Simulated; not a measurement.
# ZrIr3: spectral function in the small cell's zone

Aim: the bands of ZrIr3 unfolded onto the small cell's zone, to see what the superstructure does to them. Spin–orbit coupling is left out of the bands unless a step names it.

Main program and level: unnamed code; DFT, LDA, plane-wave PAW, default files, scalar-relativistic.

## (1) The starting structure

It takes space group Pm-3m (No. 221, cubic). The conventional cell has a = 3.940 Å, b = 3.940 Å, c = 3.940 Å, α = 90.00°, β = 90.00°, γ = 90.00°. Ir has 8 Ir at 2.79 Å and 4 Zr at 2.79 Å nearest. Nearest to Zr lie 12 Ir at 2.79 Å. Farther neighbours are not listed.

Coordinates:

```cif
data_structure
_symmetry_space_group_name_H-M 'Pm-3m'
_symmetry_Int_Tables_number 221
_cell_length_a 3.9400
_cell_length_b 3.9400
_cell_length_c 3.9400
_cell_angle_alpha 90.000
_cell_angle_beta 90.000
_cell_angle_gamma 90.000
_cell_volume 61.16
loop_
_atom_site_label
_atom_site_type_symbol
_atom_site_symmetry_multiplicity
_atom_site_Wyckoff_symbol
_atom_site_fract_x
_atom_site_fract_y
_atom_site_fract_z
_atom_site_occupancy
Ir1 Ir 3 c 0.50000 0.50000 0.00000 1
Zr1 Zr 1 a 0.00000 0.00000 0.00000 1
```

## (2) Effective bands

The supercell folds the bands of 4 small cells together. Projecting each state on the small cell's wave vectors undoes that and gives the initial-state part of what angle-resolved photoemission maps, without matrix elements.

File input.yaml:

```yaml
crystal:
  lattice:
    - [3.94, 0.0, 0.0]
    - [0.0, 3.94, 0.0]
    - [0.0, 0.0, 3.94]
  atoms:
    - { symbol: Ir, position: [0.5, 0.5, 0.0] }
    - { symbol: Ir, position: [0.5, 0.0, 0.5] }
    - { symbol: Ir, position: [0.0, 0.5, 0.5] }
    - { symbol: Zr, position: [0.0, 0.0, 0.0] }
kpoints:
  mp_grid: { grid: [8, 8, 8] }
  band_path:
    path:
      - [[0.0, 0.0, 0.0], [0.0, 0.5, 0.0], [0.5, 0.5, 0.0], [0.0, 0.0, 0.0], [0.5, 0.5, 0.5], [0.0, 0.5, 0.0]]
      - [[0.5, 0.5, 0.5], [0.5, 0.5, 0.0]]
    npoints: 8
scf:
  occupations: { method: fermi_dirac, width: 0.05 }
  n_extra_bands: 10
hamiltonian:
  xc: lda
  pseudopotentials: { kind: paw }
output:
  forces: true
  stress: true
  dos:
    projected: true
    de: 0.05
    e_range: [-30, 12]
    nscf_kmesh: { grid: [12, 12, 12] }
  fatbands: true
  eigenstates:
    kpoints:
      - [0.0, 0.0, 0.0]
      - [0.0, 0.08333333, 0.0]
      - [0.0, 0.16666667, 0.0]
      - [0.0, 0.25, 0.0]
      - [0.0, 0.33333333, 0.0]
      - [0.0, 0.41666667, 0.0]
      # [... 44 more points ...]
      - [0.16666667, 0.0, 0.0]
      - [0.08333333, 0.0, 0.0]
    e_range: [-9.0, 4.0]
    unfold: { supercell_matrix: [[-1, 1, 1], [1, -1, 1], [1, 1, -1]] }
```

On the command line:

```bash
$ dft run input.yaml --threads 4 --pin off --max-ram 8192MiB --backend cpu --events-out ev --progress --plain --runs-dir out
```

Numbers of over 12 decimals in the logs are rounded to 6 here.

Output:

```text
scf.n_extra_bands = 10 over 32 filled bands (N_el = 63.0): the run solves 42 bands
Engine: dft, x86_64-unknown-linux-gnu
Pseudopotentials: kind: paw
Pseudopotential: Ir, paw, valence charge 17, recommended cutoff 420 eV (normal), Ir.paw
Pseudopotential: Zr, paw, valence charge 12, recommended cutoff 420 eV (normal), Zr.paw
Functional definition: SPW92
  exchange = slater_x
  correlation = pw_c
Crystal: 4 atoms, lattice volume = 61.163 Å³
Basis set: ecut = 420 eV, 1213 PW (Γ)
Bands: 42, of which v1, the nominal top of the filled ones, is band 32 counted from 1 (31 counted from 0)
Symmetry: 48 space group operations
Space group: Pm-3m (ITA 221), of the structure as read, at distance tolerance 3.9e-5 Å
k-points: 35 of 512
Non-local potential: Ir, projectors of the file, l = 0: 3, l = 1: 2, l = 2: 2, l = 3: 1
Non-local potential: Zr, projectors of the file, l = 0: 3, l = 1: 2, l = 2: 2, l = 3: 2
PAW form: soft (Blöchl's): semilocal exchange-correlation on the pseudo side does not see the compensation charge
PAW frozen core: Ir, regenerated for the run's functional, and the local potential with it (the file was generated under x = pbe(κ = 0.804, μ = 0.219515), c = pbe(β = 0.066725))
PAW frozen core: Zr, regenerated for the run's functional, and the local potential with it (the file was generated under x = pbe(κ = 0.804, μ = 0.219515), c = pbe(β = 0.066725))
PAW one-centre angular grid: Ir, 590 points (default); XC on 64 Gauss nodes
PAW one-centre angular grid: Zr, 590 points (default); XC on 64 Gauss nodes
Initial density: superposition of atomic densities (neutral atoms: chi_scale 0, normalization atom), corrected by the library's trained network
Initial wavefunctions: pseudopotential atomic-orbital guess
Functional: x = slater, c = lda
SCF iter   1: F=—  HF=-39070.652447 eV  |F-HF|=—  |Δ(HF+E_count)|=         —  Δρ=7.55e-3  dr2=2.87e-2  ethr=1.77e-3  ⟨swp⟩=5.3  Hψ=4846  notcnv=0  defer=54
preconditioner: auto → Kerker (q_TF=auto, 2.742 Å⁻¹)  [metal: Δε(μ)=0.037 eV  Ē_g=11.858 eV  σ=0.050 eV  W_gap=0.18  n_scr=18 (ndim 8)  ℏωp=28.9 eV  f_vac=0.000  D(μ)=2.90/eV (n_scr^D=26)]
SCF iter   2: F=—  HF=-39070.650819 eV  |F-HF|=—  |Δ(HF+E_count)|=   1.63e-3  Δρ=3.93e-3  dr2=8.43e-3  ethr=4.56e-5  ⟨swp⟩=2.0  Hψ=1971  notcnv=0  defer=67
SCF iter   3: F=—  HF=-39070.649595 eV  |F-HF|=—  |Δ(HF+E_count)|=   1.22e-3  Δρ=4.74e-4  dr2=1.91e-4  ethr=1.34e-5  ⟨swp⟩=1.6  Hψ=1586  notcnv=0  defer=67
SCF iter   4: F=—  HF=-39070.649569 eV  |F-HF|=—  |Δ(HF+E_count)|=   2.62e-5  Δρ=8.32e-5  dr2=5.15e-6  ethr=3.03e-7  ⟨swp⟩=2.1  Hψ=1705  notcnv=0  defer=67
SCF iter   5: F=—  HF=-39070.649565 eV  |F-HF|=—  |Δ(HF+E_count)|=   3.64e-6  Δρ=2.08e-5  dr2=4.13e-7  ethr=8.17e-9  ⟨swp⟩=2.0  Hψ=1895  notcnv=0  defer=67
SCF iter   6: F=-39070.649565 eV  HF=-39070.649565 eV  |F-HF|=2.02e-9  |Δ(HF+E_count)|=   8.53e-8  Δρ=3.98e-6  dr2=7.76e-9  ethr=1.59e-10  ⟨swp⟩=8.2  Hψ=5691  notcnv=0
SCF 1 converged in 6 iterations: F = -39070.649565 eV  dr2 = 7.76e-9
  greatest PAW one-centre occupation: 1.000 electrons in one spin orbital (limit 2), on the Ir atom at site 2 (counted from 0), in its partial waves of l = 0
NSCF: frozen V_eff on 50 k-points
NSCF: frozen V_eff on 84 k-points
[...]
SCF converged after 6 iterations
Free energy (F): -39070.649565 eV
Harris-Foulkes:  -39070.649565 eV  (|F-HF|=2.02e-9)
Internal energy: -39070.625621 eV  (E = F + TS)
E sigma→0 (E₀):  -39070.637593 eV
Entropy (-TS):   -0.023944 eV (-5.986 meV/atom)
Fermi energy:    22.328257 eV
--- Per-component energies (eV) ---
  E_band       = -375.937320
  E_kinetic    = 2209.122515
  E_local      = -4068.726296  (includes V_loc(G=0)·N_el)
  E_nonlocal   = 322.970653
  E_hartree    = 1526.765952
  E_xc         = -962.838670
  E_vxc        = -1094.306808  (∫ρ·V_xc dr)
  E_paw        = -29708.978840  (= ΣΔE_a)
  E_vpaw       = -798.530669  (= ΣTr[D̂ρ^β])
  E_aug_tail   = 0.000170  (compensation charges beyond the density's cutoff)
  E_ewald      = -8390.546312
  E_core_change = 1.605207  (= ΣΔE_core)
  E_smearing   = -0.023944  (= −TS)
  E_closure    = -0.000000  (closes the sum)
  Σ components = -39070.649565   (vs F -39070.649565, Δ=0.00e0)
--- Forces (eV/Å), atoms counted from 1 ---
  atom   1  Ir     0.00000000    -0.00000000     0.00000000
  atom   2  Ir     0.00000000    -0.00000000     0.00000000
  atom   3  Ir     0.00000000    -0.00000000     0.00000000
  atom   4  Zr     0.00000000     0.00000000     0.00000000
  max |Σ_I F_I| component: 2.01e-28 eV/Å
--- Stress (GPa, compression-positive) ---
       -6.649456       0.000000       0.000000
        0.000000      -6.649456       0.000000
       -0.000000       0.000000      -6.649456
  P = ⅓ Tr σ = -6.6495 GPa (-66.495 kbar)
--- Band table (eV; the first three rows and the last of 35) ---
  k-point 0: bands = [... 28 lower, 23.6063, 24.1721, 24.1721, 24.1721, 25.3707, 25.3707, 25.3707, 26.6778, ... 6 higher]
  k-point 1: bands = [... 28 lower, 23.1558, 23.1558, 23.3748, 24.1728, 24.2717, 25.7557, 25.7557, 26.5145, ... 6 higher]
  k-point 2: bands = [... 28 lower, 21.7340, 22.3108, 22.4454, 22.7759, 24.1746, 25.2462, 25.2462, 26.1239, ... 6 higher]
  k-point 34: bands = [... 28 lower, 22.1772, 23.4717, 23.4717, 23.4717, 23.6458, 23.6458, 23.6458, 25.9923, ... 6 higher]
```

Run time: 3.3 s. Hardware: 4 threads of Intel Xeon Platinum 8559C (Emerald Rapids), shared host; peak memory 0.47 GiB; 12 s of CPU time.

This step gave:

| Quantity | Value |
| --- | --- |
| free energy | -39070.6496 eV |
| energy at zero smearing | -39070.6376 eV |
| smearing term TS | 0.02394 eV |
| Fermi energy | 22.33 eV |
| symmetry operations | 48 |
| pressure | -6.649 GPa |
| zero of energy | Fermi level |
| share of occupied states in no projected shell | 0.0158 of the occupied states in the window |
| DOS at the Fermi level | 2.672 states/eV/cell |

A(k,E), total over k along the path and E. Zero: Fermi level.

Ten even steps from '0' (0.00 eV⁻¹) to '9' (3.74 eV⁻¹), each cell a mean:
```
001213211111210000000001111112
000011100022231000022001000000
000120100000000000012200001111
000201220000000000000010001112
000001121000000000000121100011
001112011000001000000110000020
530001001100000455300000000010
021010002111103100230101000110
005430001221252000012101111100
133210000112235211463222200100
950100000010111699414321200100
021000000012213200231122121000
002100000034220000000112125000
000000000111100000000000331100
000100001222010000000000232200
000131013211100000000001101320
000134442100100000000001000044
000002320000010000001111000013
000100000000010000012220000000
001000000000001000010000000000
001000000000001000100000000000
020000000000000200100000000000
```
Columns: k along the path (Å⁻¹) from 0 to 7.16 (not evenly spaced); rows upwards: E (eV) from -8.69 to 3.48.

Electronic bands along the path, in eV, zero at the Fermi level; # counts the bands kept:

| point | #12 | #13 | #14 | #15 | #16 | #17 | #18 | #19 |
| --- | --- | --- | --- | --- | --- | --- | --- | --- |
| Γ | -0.02 | 1.29 | 1.85 | 1.85 | 1.85 | 3.05 | 3.05 | 3.05 |
| halfway | -0.58 | -0.58 | -0.01 | 0.13 | 0.46 | 1.85 | 2.93 | 2.93 |
| X | -1.69 | -1.23 | -1.08 | -1.08 | 0.34 | 1.65 | 1.65 | 1.86 |
| halfway | -2.32 | -1.05 | -1.00 | -0.70 | -0.52 | 0.25 | 2.40 | 2.64 |
| M | -1.73 | -1.63 | -1.58 | -1.58 | -0.76 | -0.70 | 2.47 | 2.47 |
| halfway | -1.40 | -1.03 | -0.88 | -0.08 | 0.36 | 0.83 | 2.79 | 2.98 |
| Γ | -0.02 | 1.29 | 1.85 | 1.85 | 1.85 | 3.05 | 3.05 | 3.05 |
| halfway | -1.88 | -1.29 | -0.74 | -0.74 | -0.35 | 1.48 | 2.43 | 2.43 |
| R | -1.72 | -0.14 | 1.15 | 1.15 | 1.15 | 1.33 | 1.33 | 1.33 |
| halfway | -1.89 | -1.67 | -1.50 | -1.49 | -0.38 | 1.01 | 2.51 | 2.91 |
| X | -1.69 | -1.23 | -1.08 | -1.08 | 0.34 | 1.65 | 1.65 | 1.86 |
| jump to R | -1.72 | -0.14 | 1.15 | 1.15 | 1.15 | 1.33 | 1.33 | 1.33 |
| halfway | -1.92 | -1.32 | -1.20 | -1.20 | -0.49 | 0.52 | 2.87 | 2.87 |
| M | -1.73 | -1.63 | -1.58 | -1.58 | -0.76 | -0.70 | 2.47 | 2.47 |

Of the projections kept (Ir s, Ir d, Zr s, Zr d, not projected), the largest for each band there; the rest of the weight can lie on other orbitals:

| point | #12 | #13 | #14 | #15 | #16 | #17 | #18 | #19 |
| --- | --- | --- | --- | --- | --- | --- | --- | --- |
| Γ | Ir d 0.96 | Ir d 1.00 | Ir d 1.00 | Ir d 1.00 | Ir d 1.00 | not projected 1.00 | not projected 1.00 | not projected 1.00 |
| X | Ir d 0.83 | Ir d 0.90 | Ir d 0.99 | Ir d 0.99 | Ir d 1.00 | Zr d 0.78 | Zr d 0.78 | Ir d 1.00 |
| M | Ir d 0.99 | Zr d 0.69 | Ir d 0.99 | Ir d 0.99 | Ir d 0.99 | Ir d 1.00 | Zr d 0.78 | Zr d 0.78 |
| Γ | Ir d 0.96 | Ir d 1.00 | Ir d 1.00 | Ir d 1.00 | Ir d 1.00 | not projected 1.00 | not projected 1.00 | not projected 1.00 |
| R | Ir d 0.79 | not projected 1.00 | not projected 1.00 | not projected 1.00 | not projected 1.00 | Ir d 1.00 | Ir d 1.00 | Ir d 1.00 |
| X | Ir d 0.83 | Ir d 0.90 | Ir d 0.99 | Ir d 0.99 | Ir d 1.00 | Zr d 0.78 | Zr d 0.78 | Ir d 1.00 |

Peaks of A(k,E) at the labelled points: for each region the eleven nearest the zero at most, each over 6 % of that point's highest, and the highest may be left out; weight and spread sum the levels within three half widths or 0.3 eV, so near peaks share levels. Peaks of the spectral function, the first 40 of 45 rows:

| point | weight on | E (eV) | A (1/eV) | weight near the peak | rms spread of levels (eV) |
| --- | --- | --- | --- | --- | --- |
| Γ | total | -2.31 | 8.526 | 2.693 | 0 |
| Γ | total | -0.01 | 5.093 | 1.6 | 0 |
| X | total | -6.33 | 2.325 | 0.98 | 0.108 |
| X | total | -6.11 | 1.576 | 0.98 | 0.108 |
| X | total | -5.73 | 3.202 | 0.968 | 0 |
| X | total | -2.31 | 0.332 | 0.102 | 0 |
| X | total | -0.01 | 0.444 | 0.133 | 0 |
| X | total | 1.29 | 1.172 | 0.333 | 0 |
| X | total | 1.85 | 3.235 | 1 | 0 |
| X | total | 3.05 | 3.179 | 0.991 | 0 |
| U | total | -5.37 | 2.78 | 0.976 | 0.091 |
| U | total | -4.37 | 2.994 | 0.927 | 0 |
| U | total | -3.01 | 0.266 | 0.072 | 0 |
| U | total | -1.39 | 2.667 | 0.817 | 0 |
| U | total | -0.87 | 0.76 | 0.226 | 0.06 |
| U | total | -0.07 | 1.505 | 0.46 | 0 |
| U | total | 0.83 | 1.15 | 0.351 | 0 |
| U | total | 2.97 | 0.612 | 0.238 | 0.088 |
| U | total | 3.33 | 0.556 | 0.158 | 0 |
| K | total | -5.37 | 2.78 | 0.976 | 0.091 |
| K | total | -4.37 | 2.994 | 0.927 | 0 |
| K | total | -3.01 | 0.266 | 0.072 | 0 |
| K | total | -1.39 | 2.667 | 0.817 | 0 |
| K | total | -0.87 | 0.76 | 0.226 | 0.06 |
| K | total | -0.07 | 1.505 | 0.46 | 0 |
| K | total | 0.83 | 1.15 | 0.351 | 0 |
| K | total | 2.97 | 0.612 | 0.238 | 0.088 |
| K | total | 3.33 | 0.556 | 0.158 | 0 |
| L | total | -6.63 | 2.393 | 0.75 | 0 |
| L | total | -5.51 | 0.823 | 0.25 | 0 |
| L | total | -3.11 | 2.425 | 0.75 | 0 |
| L | total | -2.35 | 2.474 | 0.75 | 0 |
| L | total | -1.73 | 1.662 | 0.5 | 0 |
| L | total | -0.15 | 0.831 | 0.25 | 0 |
| L | total | 1.17 | 3.023 | 1.5 | 0.087 |
| L | total | 1.31 | 3.021 | 1.5 | 0.087 |
| W | total | -4.83 | 1.686 | 0.48 | 0 |
| W | total | -4.51 | 1.678 | 0.467 | 0.002 |
| W | total | -3.49 | 3.477 | 1.867 | 0.143 |
| W | total | -3.23 | 3.083 | 1.827 | 0.136 |

The DOS has structure finer than the step of the table below, so its rows give means over 1 eV, whole bins alone (the curve runs from -27.8 to 8.62 eV). Peaks (eV: height): total -26.2: 41.0, -2.0: 9.24, 3.3: 7.30; Ir 5d -4.8: 4.74, -3.0: 5.07, -2.0: 7.77, -1.2: 5.21; Zr 4d -2.1: 0.967, 2.6: 3.67, 3.3: 3.38, 6.9: 1.24; Ir 6s -6.5: 0.979, -5.4: 0.966, 3.2: 0.835, 6.9: 1.37; Zr 5s -5.5: 0.345, -0.4: 0.416, 6.8: 0.736.

* holds the states left over by the projection beside any projected weight of its own, shared among the starred shells. Table of DOS by E, zero at the Fermi level; means over each step; 7 of 8 lines; values in states/eV/cell:

| E (eV) | total | Ir 5d | Zr 4d | Ir 6s | Zr 5s | Ir 6p* | Zr 5p* |
| --- | --- | --- | --- | --- | --- | --- | --- |
| -27 | 0 | 0 | 0 | 0 | 0 | 0 | 0 |
| -26 | 6.00 | 0.0691 | 0.00333 | 0.0688 | 0.00228 | 0.00428 | 0 |
| -25 | 0 | 0 | 0 | 0 | 0 | 0 | 0 |
| -24 | 0 | 0 | 0 | 0 | 0 | 0 | 0 |
| -23 | 0 | 0 | 0 | 0 | 0 | 0 | 0 |
| -22 | 0 | 0 | 0 | 0 | 0 | 0 | 0 |
| -21 | 0 | 0 | 0 | 0 | 0 | 0 | 0 |
| -20 | 0 | 0 | 0 | 0 | 0 | 0 | 0 |
| -19 | 0 | 0 | 0 | 0 | 0 | 0 | 0 |
| -18 | 0 | 0 | 0 | 0 | 0 | 0 | 0 |
| -17 | 0 | 0 | 0 | 0 | 0 | 0 | 0 |
| -16 | 0 | 0 | 0 | 0 | 0 | 0 | 0 |
| -15 | 0 | 0 | 0 | 0 | 0 | 0 | 0 |
| -14 | 0 | 0 | 0 | 0 | 0 | 0 | 0 |
| -13 | 0 | 0 | 0 | 0 | 0 | 0 | 0 |
| -12 | 0 | 0 | 0 | 0 | 0 | 0 | 0 |
| -11 | 0 | 0 | 0 | 0 | 0 | 0 | 0 |
| -10 | 0 | 0 | 0 | 0 | 0 | 0 | 0 |
| -9 | 0.0676 | 0.00211 | 6.9e-5 | 0.0441 | 0.0208 | 2.8e-4 | 3.3e-4 |
| -8 | 0.296 | 0.0166 | 0.00251 | 0.197 | 0.0736 | 0.00289 | 0.00360 |
| -7 | 0.782 | 0.158 | 0.0404 | 0.469 | 0.0927 | 0.00890 | 0.0131 |
| -6 | 2.45 | 1.30 | 0.378 | 0.649 | 0.0868 | 0.0164 | 0.0182 |
| -5 | 5.43 | 4.08 | 0.595 | 0.467 | 0.216 | 0.0420 | 0.0300 |
| -4 | 4.15 | 3.52 | 0.361 | 0.0952 | 0.0677 | 0.0688 | 0.0347 |
| -3 | 4.93 | 4.11 | 0.395 | 0.241 | 0.0376 | 0.0904 | 0.0565 |
| -2 | 6.07 | 4.96 | 0.652 | 0.240 | 0.0473 | 0.112 | 0.0520 |
| -1 | 4.90 | 4.03 | 0.471 | 0.138 | 0.0771 | 0.139 | 0.0488 |
| 0 | 2.96 | 2.14 | 0.379 | 0.106 | 0.169 | 0.128 | 0.0416 |
| 1 | 1.74 | 1.51 | 0.106 | 0.0330 | 0.0219 | 0.0489 | 0.0163 |
| 2 | 1.43 | 0.575 | 0.644 | 0.0865 | 0.00664 | 0.0848 | 0.0282 |
| 3 | 5.71 | 2.08 | 2.85 | 0.476 | 0.0345 | 0.202 | 0.0678 |
| 4 | 1.88 | 0.480 | 1.01 | 0.210 | 0.0416 | 0.0968 | 0.0334 |
| 5 | 1.14 | 0.230 | 0.654 | 0.0721 | 0.0294 | 0.114 | 0.0381 |
| 6 | 0.727 | 0.113 | 0.295 | 0.0427 | 0.0264 | 0.187 | 0.0624 |
| 7 | 2.44 | 0.212 | 0.541 | 0.711 | 0.297 | 0.506 | 0.169 |
| 8 | 1.15 | 0.0579 | 0.108 | 0.387 | 0.105 | 0.369 | 0.123 |

This run's widths, added to any smearing of the DOS itself: Gaussian 0.35 eV, Lorentzian 0.1 eV plus 0.05 an eV of depth. Table of intensity by binding energy, zero at the Fermi level; values in % of the maximum within 13 eV:

| binding energy (eV) | 21.2 eV | 150 eV | 1486.7 eV | 5950 eV | 8047.8 eV |
| --- | --- | --- | --- | --- | --- |
| -1 | 1.56 | 1.65 | 1.60 | 1.60 | 1.61 |
| 0 | 26.4 | 27.5 | 25.8 | 25.8 | 25.9 |
| 1 | 75.5 | 74.3 | 77.3 | 77.6 | 77.6 |
| 2 | 99.3 | 99.3 | 99.3 | 99.3 | 99.3 |
| 3 | 73.2 | 72.1 | 75.6 | 76.3 | 76.5 |
| 4 | 61.6 | 60.9 | 63.1 | 63.3 | 63.3 |
| 5 | 66.9 | 69.2 | 67.1 | 68.0 | 68.7 |
| 6 | 27.1 | 31.3 | 25.6 | 26.9 | 28.1 |
| 7 | 5.86 | 8.50 | 6.50 | 8.03 | 9.04 |
| 8 | 1.80 | 3.20 | 2.32 | 3.11 | 3.61 |
| 9 | 0.862 | 1.43 | 1.09 | 1.33 | 1.49 |
| 10 | 0.525 | 0.801 | 0.645 | 0.692 | 0.728 |
| 11 | 0.368 | 0.625 | 0.488 | 0.509 | 0.529 |
| 12 | - | 0.545 | 0.408 | 0.418 | 0.432 |
| 13 | - | 0.514 | 0.365 | 0.369 | 0.381 |
| 14 | - | 0.514 | 0.347 | 0.347 | 0.358 |
| 15 | - | 0.542 | 0.348 | 0.345 | 0.356 |
| 16 | - | 0.596 | 0.367 | 0.361 | 0.372 |
| 17 | - | 0.684 | 0.405 | 0.396 | 0.408 |
| 18 | - | 0.817 | 0.469 | 0.456 | 0.470 |
| 19 | - | 1.02 | 0.570 | 0.552 | 0.570 |
| 20 | - | 1.33 | 0.731 | 0.705 | 0.728 |
| 21 | - | 1.85 | 0.999 | 0.960 | 0.993 |
| 22 | - | 2.77 | 1.48 | 1.42 | 1.47 |
| 23 | - | 4.64 | 2.46 | 2.36 | 2.44 |
| 24 | - | 9.31 | 4.92 | 4.71 | 4.87 |
| 25 | - | 25.8 | 13.6 | 13.0 | 13.5 |
| 26 | - | 88.1 | 46.4 | 44.4 | 45.9 |
| 27 | - | 45.0 | 23.7 | 22.7 | 23.5 |

[end of part 1 of 2]

[Logs are printed without paths, hosts, clocks, repeated set-up lines and the standing remarks that a program may print on its own settings, such as how far it seeks lower states.]

[Hosts, paths, dates, database ids (printed as entryN), source tags and the programs' standing remarks are cut or masked in the printed files.]

[Maps of the electrostatic potential energy from the program leave out the sawtooth potential of an applied field or a dipole correction, so their vacuum need not be flat; work functions include it.]
